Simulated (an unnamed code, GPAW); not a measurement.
# Accuracy in the optics of BaRuS3 (model structure)

Aim: to see which settings the spectrum of BaRuS3 (model structure) depends on. The cell was made here by substitution or stacking, whether or not such a phase is known. It was built so: All Fe replaced by Ru and O replaced by S in the Pm-3m structure of BaFeO3. The cell is first relaxed with the unnamed code.

Program: GPAW 26.7.0. Level of theory: DFT, revPBE, plane-wave PAW (GPAW data sets), scalar-relativistic, RPA, optical limit. Results are calculated unless marked as measured.

Report form: the programs' logs are mostly left out.

## 1. Set-up

The structure is cubic, space group Pm-3m (No. 221). The conventional cell has a = 4.890 Å, b = 4.890 Å, c = 4.890 Å, α = 90.00°, β = 90.00°, γ = 90.00°. Nearest to Ba lie 12 S at 3.46 Å. Ru has 6 S at 2.44 Å nearest. Nearest to S lie 2 Ru at 2.44 Å and 4 Ba at 3.46 Å. All Fe replaced by Ru and O replaced by S in the Pm-3m structure of BaFeO3. Farther neighbours and most contacts between anions are not listed.

## 2. Relaxation

The structure was built or cut out here, so it is relaxed before any spectrum is computed.

This step: DFT, revPBE, plane-wave PAW, default files, scalar-relativistic, relaxation (unnamed code).

Contents of input.yaml:

```yaml
crystal:
  lattice:
    - [4.88964771, 0.0, 0.0]
    - [0.0, 4.88964771, 0.0]
    - [0.0, 0.0, 4.88964771]
  atoms:
    - { symbol: Ba, position: [0.0, 0.0, 0.0] }
    - { symbol: Ru, position: [0.5, 0.5, 0.5] }
    - { symbol: S, position: [0.5, 0.0, 0.5] }
    - { symbol: S, position: [0.0, 0.5, 0.5] }
    - { symbol: S, position: [0.5, 0.5, 0.0] }
kpoints:
  mp_grid: { grid: [5, 5, 5] }
scf:
  occupations: { method: fermi_dirac, width: 0.05 }
hamiltonian:
  xc: revpbe
output:
  forces: true
  stress: true
  write_density: true
  write_potential: true
  elf: true
  volumetric_format: npy
relax:
  f_tol: 0.02
  max_steps: 50
  cell: {}
```

Launch:

```sh
> dft run input.yaml --threads 1 --pin off --max-ram 4096MiB --backend cpu --events-out ev --progress --plain --runs-dir out
```

Run time: 12 s. Hardware: 1 thread of Arm Neoverse V1, shared host; peak memory 0.39 GiB.

Step by step:

| step | energy less that of the first step (eV) | largest force component (eV/Å) | pressure (GPa) | volume (Å³) |
| --- | --- | --- | --- | --- |
| 1 | 0.0000 | 0.0000 | -3.10 | 116.90 |
| 2 | -0.0554 | 0.0000 | -0.06 | 111.55 |
| 3 | -0.0555 | 0.0000 | 0.01 | 111.46 |
| 4* | -0.0550 | 0.0000 | 0.01 | 111.46 |

Relaxation steps marked * repeat the geometry before them on a plane-wave basis chosen anew for their cell, so energy and pressure can jump there.

The run keeps the 48 symmetry operations that it works with, so distortions that break them were not tested.

| conventional cell, symmetrised | before | after | change |
| --- | --- | --- | --- |
| a (Å) | 4.890 | 4.812 | -1.6 % |
| b (Å) | 4.890 | 4.812 | -1.6 % |
| c (Å) | 4.890 | 4.812 | -1.6 % |
| volume (Å³/atom) | 23.38 | 22.29 | -4.7 % |

The relaxed structure:

```xyz
5
Lattice="4.8125 0.0000 0.0000 0.0000 4.8125 0.0000 0.0000 0.0000 4.8125" Properties=species:S:1:pos:R:3 pbc="T T T"
Ba    0.0000    0.0000    0.0000
Ru    2.4062    2.4062    2.4062
S     2.4062    0.0000    2.4062
S     0.0000    2.4062    2.4062
S     2.4062    2.4062    0.0000
```

The relaxation ends with a pressure of 0.01 GPa.

## 3. Ground state

The self-consistent density comes first; it also tells whether there is a gap, which decides the occupations and the need for a Drude term.

This step: DFT, revPBE, plane-wave PAW (GPAW data sets), scalar-relativistic, ground state (GPAW 26.7.0).

Contents of gs.py:

```python
from ase import Atoms
from ase.dft.bandgap import bandgap
from gpaw import GPAW, PW, FermiDirac

atoms = Atoms(['Ba', 'Ru', 'S', 'S', 'S'],
              cell=[[4.812460377700, 0.000000000000, 0.000000000000],
                    [0.000000000000, 4.812460377700, 0.000000000000],
                    [0.000000000000, 0.000000000000, 4.812460377700]],
              scaled_positions=[[0.000000000000, 1.000000000000, 1.000000000000],
                                [0.500000000000, 0.500000000000, 0.500000000000],
                                [0.500000000000, 0.000000000000, 0.500000000000],
                                [1.000000000000, 0.500000000000, 0.500000000000],
                                [0.500000000000, 0.500000000000, 0.000000000000]],
              pbc=[True, True, True])
atoms.calc = GPAW(mode=PW(400), xc='revPBE', kpts={'size': (5, 5, 5), 'gamma': True},
                  occupations=FermiDirac(0.05), maxiter=150, txt='gs.txt')
print('energy (eV)', atoms.get_potential_energy())
print('Fermi level (eV)', atoms.calc.get_fermi_level())
print('valence electrons', atoms.calc.get_number_of_electrons())
print('gap (eV)', bandgap(atoms.calc, output=None)[0])
print('direct gap (eV)', bandgap(atoms.calc, direct=True, output=None)[0])
atoms.calc.write('gs.gpw')
```

Launch:

```sh
> OMP_NUM_THREADS=1 python gs.py
```

Read-outs, printed or worked out from the files:

```
energy       : -25.33 eV
Fermi energy : 7.076 eV
electrons    : 44
```

There are states at the Fermi level within the smearing, so the occupations stay smeared and the carriers get a Drude term.

## 4. Bands for the response

At the fixed density, many empty bands are solved on the mesh of the response, since the spectrum sums over them.

This step: DFT, revPBE, plane-wave PAW (GPAW data sets), scalar-relativistic, bands at fixed density (GPAW 26.7.0).

Contents of nscf.py:

```python
from ase.dft.bandgap import bandgap
from gpaw import GPAW, FermiDirac

calc = GPAW('gs.gpw').fixed_density(kpts={'size': (8, 8, 8), 'gamma': True}, nbands=65, convergence={'bands': 59},
                                    occupations=FermiDirac(0.05), txt='nscf.txt')
print('gap (eV)', bandgap(calc, output=None)[0])
print('direct gap (eV)', bandgap(calc, direct=True, output=None)[0])
print('top band over the Fermi level (eV)', min(calc.get_eigenvalues(kpt=k)[58] for k in range(len(calc.get_ibz_k_points()))) - calc.get_fermi_level())
calc.write('full.gpw', mode='all')
```

Launch:

```sh
> OMP_NUM_THREADS=1 python nscf.py
```

## 5. Dielectric function, RPA

Local fields let the induced charge screen the field inside the cell, which as a rule lowers ε, most along directions where the density is uneven.

This step: DFT, revPBE, plane-wave PAW (GPAW data sets), scalar-relativistic, RPA, optical limit (GPAW 26.7.0).

Contents of df.py:

```python
from gpaw.response.df import DielectricFunction

df = DielectricFunction('full.gpw', frequencies={'type': 'nonlinear', 'domega0': 0.03, 'omega2': 8},
                        ecut=80,
                        eta=0.05,
                        nbands=59,
                        rate=0.1,
                        txt='df.txt')
for direction in ['x']:
    df.get_dielectric_function(xc='RPA', direction=direction, filename=f'df_{direction}.csv')
```

Launch:

```sh
> OMP_NUM_THREADS=1 python df.py
```

The Im ε, E ∥ x has structure finer than the step of the table below, so its rows give means over 0.5 eV, whole bins alone (the curve runs from 0.305 to 17.9 eV). Peaks (eV: height): 0.85: 19.7, 1.45: 7.51, 2.02: 6.43, 2.59: 12.0, 2.82: 9.43, 4.33: 6.65, 4.84: 7.46.

Sum at mesh points, not converged in k. Table of Im ε, E ∥ x by photon energy; means over each step:

photon energy (eV), Im ε, E ∥ x and a bar:
```
      1.0         14 ##############################
      1.5          5 #########
      2.0          4 ########
      2.5          7 ##############
      3.0          5 #########
      3.5          3 ####
      4.0          4 #######
      4.5          5 ##########
      5.0          5 ###########
      5.5          5 #########
      6.0          4 ########
      6.5          4 #######
      7.0          3 #####
      7.5          3 #####
      8.0          3 ####
      8.5          3 #####
      9.0          4 ######
      9.5          3 #####
     10.0          3 #####
     10.5          3 ####
     11.0          2 ###
     11.5          2 ##
     12.0          2 ##
     12.5          1 #
     13.0          1 #
     13.5          1 
     14.0          1 
     14.5          1 
     15.0          1 
     15.5          1 
     16.0          1 #
     16.5          1 #
     17.0          1 #
     17.5          1 #
```

## 6. Broadening, 0.02 eV

Only the lines' width or shape changes, not the transitions.

df.py, as its differences from that of step 5:

```diff
@@ -4,3 +4,3 @@
                         ecut=80,
-                        eta=0.05,
+                        eta=0.02,
                         nbands=59,
```

Launch:

```sh
> OMP_NUM_THREADS=1 python df.py
```

The Im ε has structure finer than the step of the table below, so its rows give means over 0.5 eV, whole bins alone (the curve runs from 0.305 to 17.9 eV). Peaks (eV: height): base run 0.85: 19.7, 1.45: 7.51, 2.02: 6.43, 2.59: 12.0, 2.82: 9.43, 4.33: 6.65, 4.84: 7.46; broadening, 0.02 eV 0.43: 178.

The runs together. Table of Im ε by photon energy; means over each step:

| photon energy (eV) | base run | broadening, 0.02 eV |
| --- | --- | --- |
| 1.0 | 13.5 | 12.4 |
| 1.5 | 4.79 | 4.27 |
| 2.0 | 4.36 | 4.23 |
| 2.5 | 6.75 | 6.75 |
| 3.0 | 4.94 | 5.05 |
| 3.5 | 2.65 | 2.46 |
| 4.0 | 3.91 | 3.80 |
| 4.5 | 5.18 | 5.23 |
| 5.0 | 5.48 | 5.63 |
| 5.5 | 4.94 | 5.01 |
| 6.0 | 4.42 | 4.42 |
| 6.5 | 3.98 | 4.05 |
| 7.0 | 3.00 | 2.92 |
| 7.5 | 2.99 | 3.02 |
| 8.0 | 2.70 | 2.65 |
| 8.5 | 3.15 | 3.15 |
| 9.0 | 3.53 | 3.58 |
| 9.5 | 3.16 | 3.15 |
| 10.0 | 3.03 | 3.07 |
| 10.5 | 2.56 | 2.56 |
| 11.0 | 2.22 | 2.21 |
| 11.5 | 2.03 | 2.03 |
| 12.0 | 1.93 | 1.96 |
| 12.5 | 1.44 | 1.40 |
| 13.0 | 1.25 | 1.24 |
| 13.5 | 1.03 | 1.01 |
| 14.0 | 1.13 | 1.13 |
| 14.5 | 1.17 | 1.16 |
| 15.0 | 1.15 | 1.14 |
| 15.5 | 1.23 | 1.23 |
| 16.0 | 1.50 | 1.51 |
| 16.5 | 1.43 | 1.43 |
| 17.0 | 1.33 | 1.33 |
| 17.5 | 1.31 | 1.32 |

## 7. One more variant

In this try the input is made faulty on purpose, to show what that does.

df.py, as its differences from that of step 6:

```diff
@@ -4,3 +4,3 @@
                         ecut=80,
-                        eta=0.02,
+                        eta=2.0,
                         nbands=59,
```

Launch:

```sh
> OMP_NUM_THREADS=1 python df.py
```

The run finished. A setting was moved off its sound value on purpose, so it serves as a test and not as the result.

The fault put into the input: a broadening of electronvolts.

The base run's input doesn't have this fault.

The Im ε has structure finer than the step of the table below, so its rows give means over 0.5 eV, whole bins alone (the curve runs from 0.305 to 17.9 eV). Peaks (eV: height): sound run 0.85: 19.7, 1.45: 7.51, 2.02: 6.43, 2.59: 12.0, 2.82: 9.43, 4.33: 6.65, 4.84: 7.46.

The runs together. Table of Im ε by photon energy; means over each step:

| photon energy (eV) | sound run | this run |
| --- | --- | --- |
| 1.0 | 13.5 | 7.02 |
| 1.5 | 4.79 | 5.45 |
| 2.0 | 4.36 | 4.88 |
| 2.5 | 6.75 | 4.44 |
| 3.0 | 4.94 | 4.11 |
| 3.5 | 2.65 | 3.87 |
| 4.0 | 3.91 | 3.71 |
| 4.5 | 5.18 | 3.60 |
| 5.0 | 5.48 | 3.50 |
| 5.5 | 4.94 | 3.39 |
| 6.0 | 4.42 | 3.26 |
| 6.5 | 3.98 | 3.12 |
| 7.0 | 3.00 | 2.97 |
| 7.5 | 2.99 | 2.84 |
| 8.0 | 2.70 | 2.73 |
| 8.5 | 3.15 | 2.64 |
| 9.0 | 3.53 | 2.54 |
| 9.5 | 3.16 | 2.44 |
| 10.0 | 3.03 | 2.31 |
| 10.5 | 2.56 | 2.18 |
| 11.0 | 2.22 | 2.04 |
| 11.5 | 2.03 | 1.90 |
| 12.0 | 1.93 | 1.77 |
| 12.5 | 1.44 | 1.65 |
| 13.0 | 1.25 | 1.54 |
| 13.5 | 1.03 | 1.45 |
| 14.0 | 1.13 | 1.38 |
| 14.5 | 1.17 | 1.33 |
| 15.0 | 1.15 | 1.30 |
| 15.5 | 1.23 | 1.27 |
| 16.0 | 1.50 | 1.24 |
| 16.5 | 1.43 | 1.22 |
| 17.0 | 1.33 | 1.18 |
| 17.5 | 1.31 | 1.15 |

## 8. Fewer bands

Transitions reach only as high as the empty bands summed, and the bands left out also lower the static response.

df.py, as its differences from that of step 7:

```diff
@@ -4,4 +4,4 @@
                         ecut=80,
-                        eta=2.0,
-                        nbands=59,
+                        eta=0.05,
+                        nbands=34,
                         rate=0.1,
```

Launch:

```sh
> OMP_NUM_THREADS=1 python df.py
```

The runs together. Table of Im ε by photon energy; read off at these points:

| photon energy (eV) | base run | fewer bands |
| --- | --- | --- |
| 0.50 | 78.4 | 78.4 |
| 0.85 | 19.5 | 19.5 |
| 1.00 | 14.6 | 14.6 |
| 1.50 | 6.42 | 6.39 |
| 2.00 | 5.82 | 5.67 |
| 2.50 | 7.28 | 7.01 |
| 2.59 | 11.8 | 11.5 |
| 2.82 | 9.42 | 9.33 |
| 3.00 | 3.46 | 3.46 |
| 3.50 | 2.40 | 2.40 |
| 4.00 | 4.11 | 4.05 |
| 4.50 | 4.01 | 3.98 |
| 4.84 | 7.46 | 7.43 |
| 5.00 | 5.18 | 5.18 |
| 5.50 | 4.32 | 4.30 |
| 6.00 | 4.08 | 4.14 |
| 6.50 | 3.58 | 3.72 |
| 7.00 | 3.00 | 3.15 |
| 7.50 | 2.92 | 3.08 |
| 8.00 | 2.68 | - |
| 8.50 | 3.07 | - |
| 9.00 | 3.56 | - |
| 9.50 | 2.92 | - |
| 10.00 | 2.87 | - |
| 10.50 | 2.45 | - |
| 11.00 | 2.18 | - |
| 11.50 | 2.01 | - |
| 12.00 | 1.91 | - |
| 12.50 | 1.42 | - |
| 13.00 | 1.21 | - |
| 13.50 | 0.941 | - |
| 14.00 | 1.16 | - |
| 14.50 | 1.18 | - |
| 15.00 | 1.19 | - |
| 15.50 | 1.23 | - |
| 16.00 | 1.52 | - |
| 16.50 | 1.44 | - |
| 17.00 | 1.33 | - |
| 17.50 | 1.38 | - |

The most distinct maxima of the Im ε (base run) lie at 0.85, 1.45, 2.59, 2.82 and 4.84 eV, the highest at 0.845 eV. 

## 9. Results

**Reading.** The carriers' damping of 0.1 eV is typed, not computed; it shapes the response at the lowest energies. The run has no spin polarisation; magnetic order or correlation, untested here, could change the spectrum. Spin-orbit coupling is left out although heavy atoms are present. The curves end at 18 eV, about where the summed bands run out. In this version of GPAW the matrix elements of the optical limit are incomplete, which can lower ε − 1 by up to a tenth where first-row anions or d states rule, and shift it by more in d metals. GPAW's carrier term has the form −ωp²/(ω + i·rate)², which damps like twice the rate and fails at low energy, so the curves leave the lowest energies out. In the base run the sum runs over mesh points 0.16 Å⁻¹ apart with no interpolation, so peaks are partly noise of the mesh, and the Drude plasma energy, a sum over the Fermi surface, isn't converged.

[Machine, clock and banner lines and Python warnings are left out of the logs.]

[Logs are printed without paths, hosts, clocks, repeated set-up lines and the standing remarks that a program may print on its own settings, such as how far it seeks lower states.]

[Hosts, paths, dates, database ids (printed as entryN), source tags and the programs' standing remarks are cut or masked in the printed files.]
